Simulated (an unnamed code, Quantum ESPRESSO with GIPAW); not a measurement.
# Working through the 13C shielding tensor of CH2O2

A GIPAW calculation (PBEsol, plane-wave PAW, Quantum ESPRESSO with GIPAW in a patched development version; no macroscopic shape term) gives this shielding tensor, in ppm and Cartesian axes, for one C site of CH2O2 (atom 9; CO2H; site symmetry 1):

```
     -8.17      -23.42       19.91
    -23.32       66.45       18.16
     14.88       17.81      -70.84
```

The cell is the Pna2_1 form of a database entry, atoms relaxed, static and at 0 K.

To turn shieldings into shifts, lines fitted to measured solids are used. 13C: δ = (162.2 − σ), zero at TMS, fitted to 6 measured values, from C, KHCO3, Li2CO3, MgCO3, Na2CO3 and SiC, with a scatter of 0.77 ppm r.m.s., on σ without the shape term. Kinds of site that fitted badly were split off after the misses were seen, so the scatter is that of the points kept.

**Task.** Find the isotropic shielding, the principal values, span and skew, and the reduced anisotropy and asymmetry, and turn them into shifts.

1. The isotropic value is a third of the trace: (-8.17 + 66.45 − 70.84) / 3 = -4.2 ppm.

2. Line positions depend to first order on the symmetric part alone, (σ + σᵀ)/2. The antisymmetric part, at most 2.5 ppm here, drops out. Less the isotropic value, the symmetric part is

```
     -3.98      -23.37       17.40
    -23.37       70.64       17.98
     17.40       17.98      -66.65
```

3. For this traceless matrix D, let p = tr(D²)/6 = 1965 and q = det(D)/2 = 10225. With φ = arccos(q / p^(3/2)) / 3 = 27.75°, the eigenvalues are 2√p cos(φ + 120°·m): 78.5, -3.5 and -75.0. So σ11 = -79.2, σ22 = -7.7 and σ33 = 74.3 ppm.

4. Span Ω = σ33 − σ11 = 153.5 ppm. Skew κ = 3(σ_iso − σ22)/Ω = 0.07.

5. In the Haeberlen order, zz is the value farthest from σ_iso (74.3), yy the nearest (-7.7). The reduced anisotropy is σ_zz − σ_iso = 78.5 ppm and η = (σ_yy − σ_xx)/(σ_zz − σ_iso) = 0.91.

6. On the shift scale δ = (162.2 − σ): δ_iso = 166.4 ppm, δ11 = 241.4, δ22 = 169.9, δ33 = 88.0 ppm. From the shielding alone, a static powder pattern of a rigid site has its edges at δ11 and δ33 and its peak at δ22; dipolar coupling to nearby protons would widen it unless decoupled. The line's scatter, 0.77 ppm, is the least error to expect on δ_iso.

Wall times in the study that this comes from, which may hold more runs than are used here (PBEsol, H2CO2, 20 atoms, k-mesh 2×5×3, cutoff 55 Ry), all on 4 MPI ranks of Arm Neoverse V2, shared host:

| program | run | wall time |
| --- | --- | --- |
| Quantum ESPRESSO's pw.x | SCF | 2.9 min |
| Quantum ESPRESSO's gipaw.x | NMR shieldings | 11 min |

Each time is that of one step. Some steps read the files of earlier runs, which need not all be listed here.

[Banner, clock, file and message-heading lines were taken out of the pw.x and gipaw.x logs.]

[Logs are printed without paths, hosts, clocks, repeated set-up lines and the standing remarks that a program may print on its own settings, such as how far it seeks lower states.]

[Hosts, paths, dates, database ids (printed as entryN), source tags and the programs' standing remarks are cut or masked in the printed files.]

[This study's Quantum ESPRESSO runs used a patched development version (8.0dev).]
